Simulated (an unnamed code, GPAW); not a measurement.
**Accuracy in the optics of PbO2 (model structure)**

Aim: to see which settings the spectrum of PbO2 (model structure) depends on. The structure is a model built here, which may or may not match a known phase. The cell is first relaxed with the unnamed code.

Calculated with GPAW 26.7.0; DFT, PBE, plane-wave PAW (GPAW data sets), scalar-relativistic, RPA, optical limit.

## Step 1: The starting structure

The cell holds 3 atoms: 1 Pb and 2 O. Cell: a = 3.309 Å, b = 3.309 Å, c = 27.956 Å, α = 90.0°, β = 90.0°, γ = 60.0°. All Sn replaced by Pb in a single layer of SnO2. Vacuum lies along c. The height across the vacuum is the one that the program set for its solve, not the one typed.

Structure file:

```cif
data_structure
_symmetry_space_group_name_H-M 'P 1'
_symmetry_Int_Tables_number 1
_cell_length_a 3.3094
_cell_length_b 3.3094
_cell_length_c 27.9559
_cell_angle_alpha 90.000
_cell_angle_beta 90.000
_cell_angle_gamma 60.000
_cell_volume 265.15
loop_
_atom_site_label
_atom_site_type_symbol
_atom_site_fract_x
_atom_site_fract_y
_atom_site_fract_z
_atom_site_occupancy
Pb1 Pb 0.33333 0.33333 0.32249 1
O2 O 0.00000 0.00000 0.28532 1
O3 O 0.66667 0.66667 0.35965 1
```

## Step 2: Relaxation

The structure was built or cut out here, so it is relaxed before any spectrum is computed.

This step: DFT, PBE, plane-wave PAW, default files, scalar-relativistic, relaxation (unnamed code).

Contents of input.yaml:

```yaml
crystal:
  lattice:
    - [3.3093720308, -2.9e-09, 0.0]
    - [1.6546860179, 2.8660002478, 0.0]
    - [0.0, 0.0, 18.03074667]
  atoms:
    - { symbol: Pb, position: [0.3333333333, 0.3333333333, 0.5] }
    - { symbol: O, position: [0.0, 0.0, 0.44237743] }
    - { symbol: O, position: [0.6666666667, 0.6666666667, 0.55762257] }
  periodic: [true, true, false]
kpoints:
  mp_grid: { grid: [8, 8, 1] }
scf:
  occupations: { method: fermi_dirac, width: 0.05 }
hamiltonian:
  xc: pbe
output:
  forces: true
  stress: true
relax:
  f_tol: 0.02
  max_steps: 50
  cell: {}
```

Started as:

```sh
> dft run input.yaml --threads 1 --pin off --max-ram 4096MiB --backend cpu --events-out ev --progress --plain --runs-dir out
```

Numbers of over 12 decimals in the logs are rounded to 6 here.

Log:

```text
[...]
F+E_penalty+E_count = -13038.43642456 eV   max|allowed force component| = 3.981e-4 eV/Å   (the final SCF, on the basis selected at the relaxed cell)
  cell:  # Å, volume = 282.0621 Å³
    - [3.413267, -2.9842106686830684e-9, 0]
    - [1.706633, 2.955976, 0]
    - [0, 0, 27.955912]
  atoms:
    - { symbol: Pb, position: [0.333333, 0.333333, 0.322485] }
    - { symbol: O, position: [4.444805133485256e-19, 0, 0.284500] }
    - { symbol: O, position: [0.666667, 0.666667, 0.360471] }
[key lines of the parts left out:]
SCF converged after 5 iterations
Free energy (F): -13038.436425 eV
Fermi energy:    -7.365865 eV
P = ½ c Tr σ = 0.0266 N/m
```

It took 21 s on 1 thread of Arm Neoverse V1, shared host; peak memory 0.44 GiB.

With the open boundary the program solves in a cell lengthened to 28.0 Å along the normal; volumes below are of that cell.

The steps of the relaxation:

```tsv
step	energy less that of the first step (eV)	largest force component (eV/Å)	volume (Å³)
1	0.0000	0.8318	265.15
2	-0.1234	0.0346	279.37
3	-0.1233	0.0228	281.21
4	-0.1234	0.0028	281.12
5*	-0.1357	0.0017	281.12
6	-0.1355	0.0004	282.06
7*	-0.1359	0.0004	282.06
```

Relaxation steps marked * repeat the geometry before them on a plane-wave basis chosen anew for their cell, so energy and pressure can jump there.

The run keeps the 12 symmetry operations that it works with, so distortions that break them were not tested.

```tsv
cell as run	before	after	change
a (Å)	3.309	3.413	+3.1 %
b (Å)	3.309	3.413	+3.1 %
```

The atoms that moved most (Å, along periodic axes as changes of fractional coordinates times the final cell, across vacuum about the mean position):

```tsv
atom	dx	dy	dz	length
O3	0.000	0.000	0.023	0.023
O2	0.000	0.000	-0.023	0.023
```

Final coordinates:

```cif
data_structure
_symmetry_space_group_name_H-M 'P 1'
_symmetry_Int_Tables_number 1
_cell_length_a 3.4133
_cell_length_b 3.4133
_cell_length_c 27.9559
_cell_angle_alpha 90.000
_cell_angle_beta 90.000
_cell_angle_gamma 60.000
_cell_volume 282.06
loop_
_atom_site_label
_atom_site_type_symbol
_atom_site_fract_x
_atom_site_fract_y
_atom_site_fract_z
_atom_site_occupancy
Pb1 Pb 0.33333 0.33333 0.32249 1
O2 O 0.00000 0.00000 0.28450 1
O3 O 0.66667 0.66667 0.36047 1
```

The relaxation ends with a largest force component of 4.0e-4 eV/Å.

## Step 3: Ground state

The self-consistent density comes first; it also tells whether there is a gap, which decides the occupations and the need for a Drude term.

This step: DFT, PBE, plane-wave PAW (GPAW data sets), scalar-relativistic, ground state (GPAW 26.7.0).

The cell differs from the one that the last finished run ended in (c 27.956 → 18.031 Å).

Contents of gs.py:

```python
from ase import Atoms
from ase.dft.bandgap import bandgap
from gpaw import GPAW, PW, FermiDirac

atoms = Atoms(['Pb', 'O', 'O'],
              cell=[[3.413266840195, -0.000000003001, 0.000000000000],
                    [1.706633422697, 2.955975792004, 0.000000000000],
                    [0.000000000000, 0.000000000000, 18.030746670000]],
              scaled_positions=[[0.333333333333, 0.333333333333, 0.500000000000],
                                [0.000000000000, 1.000000000000, 0.441104703700],
                                [0.666666666667, 0.666666666667, 0.558895296300]],
              pbc=[True, True, False])
atoms.calc = GPAW(mode=PW(450), xc='PBE', kpts={'size': (8, 8, 1), 'gamma': True},
                  occupations=FermiDirac(0.05), maxiter=150, txt='gs.txt')
print('energy (eV)', atoms.get_potential_energy())
print('Fermi level (eV)', atoms.calc.get_fermi_level())
print('valence electrons', atoms.calc.get_number_of_electrons())
print('gap (eV)', bandgap(atoms.calc, output=None)[0])
print('direct gap (eV)', bandgap(atoms.calc, direct=True, output=None)[0])
atoms.calc.write('gs.gpw')
```

Started as:

```sh
> OMP_NUM_THREADS=1 python gs.py
```

Log:

```text
__  _  _
 | _ |_)|_||  |
 |__||  | ||/\| - 26.7.0

Versions:
  Python: 3.12.14
  ASE:    3.29.0
  Numpy:  2.5.5
  Scipy:  1.18.1
  Libxc:  7.0.0

Input parameters:
  mode=PW(ecut=450.000000),
  kpts=MonkhorstPack(size=(8, 8, 1), gamma=True),
  maxiter=150,
  occupations=Occupations(name='fermi-dirac', width=0.05, fixmagmom=False),
  xc=XC(name='PBE')

Diagonalizing LCAO Hamiltonian
Converting LCAO to pw mode

[...]
|         15 |         2.832 |     0.000 |
|         16 |         4.581 |     0.000 |

Gap: 1.281 eV
Transition (v -> c):
  (s=0, k=7, n=12, [0.50, 0.25, 0.00]) -> (s=0, k=0, n=13, [0.00, 0.00, 0.00])
Direct/indirect transitions are different
Direct gap: 1.617 eV
Transition at: (s=0, k=0, n=12, [0.00, 0.00, 0.00])
vacuum-level: 3.000  # V

--- standard output ---
energy (eV) -14.621259
Fermi level (eV) -4.366525
valence electrons 26.0
gap (eV) 1.280649
direct gap (eV) 1.617351
[key lines of the parts left out:]
Converged in 10 steps
Free energy:     -14.621259
dipole moment: (-17.738221, -10.241167, 0.000018)  # |e|*Ang
```

This step gave:

```
energy                 : -14.62 eV
Fermi energy           : -4.367 eV
gap on the k-mesh      : 1.281 eV
direct gap on the mesh : 1.617 eV
electrons              : 26
```

There is a gap, 1.28 eV on this mesh (points off the mesh can give less), so no carriers' term is needed.

## Step 4: Bands for the response

The response needs many more empty bands than the density does.

This step: DFT, PBE, plane-wave PAW (GPAW data sets), scalar-relativistic, bands at fixed density (GPAW 26.7.0).

Contents of nscf.py:

```python
from ase.dft.bandgap import bandgap
from gpaw import GPAW, FermiDirac

calc = GPAW('gs.gpw').fixed_density(kpts={'size': (24, 24, 1), 'gamma': True}, nbands=53, convergence={'bands': 47},
                                    occupations=FermiDirac(0.001), txt='nscf.txt')
print('gap (eV)', bandgap(calc, output=None)[0])
print('direct gap (eV)', bandgap(calc, direct=True, output=None)[0])
print('top band over the Fermi level (eV)', min(calc.get_eigenvalues(kpt=k)[46] for k in range(len(calc.get_ibz_k_points()))) - calc.get_fermi_level())
calc.write('full.gpw', mode='all')
```

Started as:

```sh
> OMP_NUM_THREADS=1 python nscf.py
```

Log:

```text
Diagonalizing LCAO Hamiltonian
Converting LCAO to pw mode
convergence criteria:
- Maximum integral of absolute [eigenst]ate change: 4e-08 eV^2 / valence electron
maximum number of iterations: 150

SCF iterations
|iter     |      energy | eigst |  dens |
|iter:   1||             | +3.49 |       |
|iter:   2||             | +2.12 |       |
|iter:   3||             | +1.25 |       |
[...]
|iter:  15||             | -6.92 |       |
|iter:  16||             | -7.39 |       |
|iter:  17||             | -7.77c|       |
SCF steps: 17
  __  _  _
 | _ |_)|_||  |
 |__||  | ||/\| - 26.7.0

Versions:
  Python: 3.12.14
  ASE:    3.29.0
  Numpy:  2.5.5
  Scipy:  1.18.1
  Libxc:  7.0.0

Input parameters:
  mode=PW(ecut=450.000000),
  convergence={'bands': 47},
  gpts=array([18, 18, 90]),
  kpts=MonkhorstPack(size=(24, 24, 1), gamma=True),
  maxiter=150,
  nbands=53,
  occupations=Occupations(name='fermi-dirac', width=0.001, fixmagmom=False),
  parallel={},
  xc=XC(name='PBE')

--- standard output ---
gap (eV) 1.275421
direct gap (eV) 1.617351
top band over the Fermi level (eV) 21.857958
```

This step gave:

```
gap on the k-mesh : 1.275 eV
```

## Step 5: Dielectric function, RPA

Local fields let the induced charge screen the field inside the cell, which as a rule lowers ε, most along directions where the density is uneven.

This step: DFT, PBE, plane-wave PAW (GPAW data sets), scalar-relativistic, RPA, optical limit (GPAW 26.7.0).

Contents of df.py:

```python
from gpaw.response.df import DielectricFunction

df = DielectricFunction('full.gpw', frequencies={'type': 'nonlinear', 'domega0': 0.03, 'omega2': 8},
                        ecut=50,
                        eta=0.2,
                        nbands=47,
                        truncation='2D',
                        txt='df.txt')
for direction in ['x', 'z']:
    df.get_polarizability(xc='RPA', direction=direction, filename=f'df_{direction}.csv')
```

Started as:

```sh
> OMP_NUM_THREADS=1 python df.py
```

Log:

```text
Using integrator: PointIntegrator
NonLinearFrequencyDescriptor(from 0.000 to 43.235 eV, 446 points)
Nonperiodic BCs:  [False False  True]
Using integrator: PointIntegrator
NonLinearFrequencyDescriptor(from 0.000 to 43.235 eV, 446 points)
Nonperiodic BCs:  [False False  True]

Calculating chi0 body with:
    Ground state adapter containing:
    Number of spins: 1
    Number of kpoints: 576
    Number of irreducible kpoints: 61
    Number of completely occupied states: 13
    Number of partially occupied states: 13

    Linear response parametrization:
    q_c: [0.0, 0.0, 0.0]
[...]
Calculating chi0 optical extensions with:
    Ground state adapter containing:
    Number of spins: 1
    Number of kpoints: 576
    Number of irreducible kpoints: 61
    Number of completely occupied states: 13
    Number of partially occupied states: 13

    Linear response parametrization:
    Number of frequency points: 446
    Planewave cutoff: 50.0
    Number of bands: 47
    Number of planewaves: 123
    Broadening (eta): 0.2
Integrating chi0 head and wings.

Symmetries of q_c:
    Direct symmetries (Uq -> q): 6
    Indirect symmetries (TUq -> q): 6
In total 12 allowed symmetries.

61 groups of equivalent kpoints. 89.409722% reduction.

Integral kind: spectral function wings
```

This step gave:

* static polarisability along x: 2.013 Å
* strongest absorbance peak: 6.850 eV
* peak absorbance: 15.23 %

The absorbance of the free sheet, E ∥ x has structure finer than the step of the table below, so its rows give means over 1 eV, whole bins alone (the curve runs from 0 to 21.8 eV). Peaks (eV: height): 6.9: 15.2, 11.3: 7.20.

Values under the direct gap are tails of Lorentzian lines. The absorbance of the free sheet, E ∥ x by photon energy; means over each step:

photon energy (eV), absorbance of the free sheet, E ∥ x (%) and a bar:
```
        1        0.1 
        2        0.8 ##
        3        3.3 #########
        4        3.5 #########
        5        4.6 ############
        6        8.9 ########################
        7       11.3 ##############################
        8        4.5 ############
        9        3.3 #########
       10        4.1 ###########
       11        6.1 ################
       12        5.5 ###############
       13        4.6 ############
       14        5.0 #############
       15        4.4 ############
       16        3.2 ########
       17        3.0 ########
       18        3.7 ##########
       19        3.4 #########
       20        3.2 ########
       21        3.6 #########
```

## Step 6: Fewer bands

Against step 5, at the same geometry, the band count changes.

How many empty bands does the window need?

df.py, as its differences from that of step 5:

```diff
@@ -5,6 +5,6 @@
                         eta=0.2,
-                        nbands=47,
+                        nbands=24,
                         truncation='2D',
                         txt='df.txt')
-for direction in ['x', 'z']:
+for direction in ['x']:
     df.get_polarizability(xc='RPA', direction=direction, filename=f'df_{direction}.csv')
```

Started as:

```sh
> OMP_NUM_THREADS=1 python df.py
```

Log:

```text
Using integrator: PointIntegrator
NonLinearFrequencyDescriptor(from 0.000 to 32.324 eV, 404 points)
Nonperiodic BCs:  [False False  True]
Using integrator: PointIntegrator
NonLinearFrequencyDescriptor(from 0.000 to 32.324 eV, 404 points)
Nonperiodic BCs:  [False False  True]

Calculating chi0 body with:
    Ground state adapter containing:
    Number of spins: 1
    Number of kpoints: 576
    Number of irreducible kpoints: 61
    Number of completely occupied states: 13
    Number of partially occupied states: 13

    Linear response parametrization:
    q_c: [0.0, 0.0, 0.0]
[...]
Calculating chi0 optical extensions with:
    Ground state adapter containing:
    Number of spins: 1
    Number of kpoints: 576
    Number of irreducible kpoints: 61
    Number of completely occupied states: 13
    Number of partially occupied states: 13

    Linear response parametrization:
    Number of frequency points: 404
    Planewave cutoff: 50.0
    Number of bands: 24
    Number of planewaves: 123
    Broadening (eta): 0.2
Integrating chi0 head and wings.

Symmetries of q_c:
    Direct symmetries (Uq -> q): 6
    Indirect symmetries (TUq -> q): 6
In total 12 allowed symmetries.

61 groups of equivalent kpoints. 89.409722% reduction.

Integral kind: spectral function wings
```

This step gave:

| Property | Result |
| --- | --- |
| static polarisability along x | 1.954 Å |

The runs together. Absorbance of the free sheet against photon energy; read off at these points:

```tsv
photon energy (eV)	base run (%)	fewer bands (%)
0.0	0	0
1.0	0.0396	0.0396
2.0	0.603	0.602
3.0	3.49	3.49
4.0	3.37	3.38
5.0	4.25	4.26
6.0	9.15	-
6.9	14.9	-
7.0	13.3	-
8.0	4.24	-
9.0	3.44	-
10.0	4.24	-
11.0	6.11	-
11.3	7.15	-
12.0	5.37	-
13.0	4.51	-
14.0	5.23	-
15.0	4.62	-
16.0	3.09	-
17.0	2.86	-
18.0	3.79	-
19.0	3.44	-
20.0	3.20	-
21.0	3.50	-
```

The static polarisability goes from 2.01 to 1.95 Å.

## Step 7: Tetrahedron sum

Another way to do the sum over the zone.

df.py, as its differences from that of step 6:

```diff
@@ -5,4 +5,5 @@
                         eta=0.2,
-                        nbands=24,
+                        nbands=47,
                         truncation='2D',
+                        integrationmode='tetrahedron integration',
                         txt='df.txt')
```

Started as:

```sh
> OMP_NUM_THREADS=1 python df.py
```

Log:

```text
Using integrator: TetrahedronIntegrator
NonLinearFrequencyDescriptor(from 0.000 to 43.235 eV, 446 points)
Nonperiodic BCs:  [False False  True]
Using integrator: TetrahedronIntegrator
NonLinearFrequencyDescriptor(from 0.000 to 43.235 eV, 446 points)
Nonperiodic BCs:  [False False  True]

Calculating chi0 body with:
    Ground state adapter containing:
    Number of spins: 1
    Number of kpoints: 576
    Number of irreducible kpoints: 61
    Number of completely occupied states: 13
    Number of partially occupied states: 13

    Linear response parametrization:
[...]
61 groups of equivalent kpoints. 89.409722% reduction.

Calculating chi0 optical extensions with:
    Ground state adapter containing:
    Number of spins: 1
    Number of kpoints: 576
    Number of irreducible kpoints: 61
    Number of completely occupied states: 13
    Number of partially occupied states: 13

    Linear response parametrization:
    Number of frequency points: 446
    Planewave cutoff: 50.0
    Number of bands: 47
    Number of planewaves: 123
    Broadening (eta): 0.2
Integrating chi0 head and wings.

Symmetries of q_c:
    Direct symmetries (Uq -> q): 6
    Indirect symmetries (TUq -> q): 6
In total 12 allowed symmetries.

61 groups of equivalent kpoints. 89.409722% reduction.
```

Read-outs, printed or worked out from the files:

* static polarisability along x: 2.146 Å
* strongest absorbance peak: 6.893 eV
* peak absorbance: 13.50 %

The tetrahedron sum gives smoother curves; where it departs from the point sum, at least one of the two isn't converged on this mesh.

The runs together. Table of absorbance of the free sheet by photon energy; read off at these points:

```tsv
photon energy (eV)	base run (%)	tetrahedron sum (%)
0.00	0	0
0.50	0.00809	0.00827
1.00	0.0396	0.0397
1.50	0.149	0.138
2.00	0.603	0.562
2.50	2.32	2.02
3.00	3.49	3.88
3.50	3.61	4.41
4.00	3.37	4.39
4.50	3.74	4.78
5.00	4.25	5.07
5.50	6.76	6.94
6.00	9.15	9.93
6.50	10.3	10.5
6.87	15.2	13.5
7.00	13.3	12.8
7.50	6.19	6.92
8.00	4.24	4.49
8.50	3.69	3.59
9.00	3.44	3.29
9.50	3.13	3.01
10.00	4.24	4.12
10.50	4.81	5.05
11.00	6.11	7.08
11.25	7.07	7.94
11.33	7.20	7.94
11.50	6.97	7.28
12.00	5.37	5.55
12.50	4.49	4.59
13.00	4.51	4.71
13.50	4.91	4.85
14.00	5.23	5.29
14.50	4.65	4.32
15.00	4.62	4.39
15.50	3.67	3.58
16.00	3.09	2.93
16.50	2.89	2.94
17.00	2.86	2.99
17.50	3.53	3.63
18.00	3.79	3.51
18.50	3.71	3.76
19.00	3.44	3.92
19.50	3.14	3.32
20.00	3.20	3.39
20.50	3.28	3.42
21.00	3.50	3.52
21.50	3.92	3.68
```

The static polarisability goes from 2.01 to 2.15 Å and the strongest peak goes from 6.85 to 6.89 eV.

(Part 1 of 2 ends here.)

[Machine, clock and banner lines and Python warnings are left out of the logs.]

[Logs are printed without paths, hosts, clocks, repeated set-up lines and the standing remarks that a program may print on its own settings, such as how far it seeks lower states.]

[Hosts, paths, dates, database ids (printed as entryN), source tags and the programs' standing remarks are cut or masked in the printed files.]
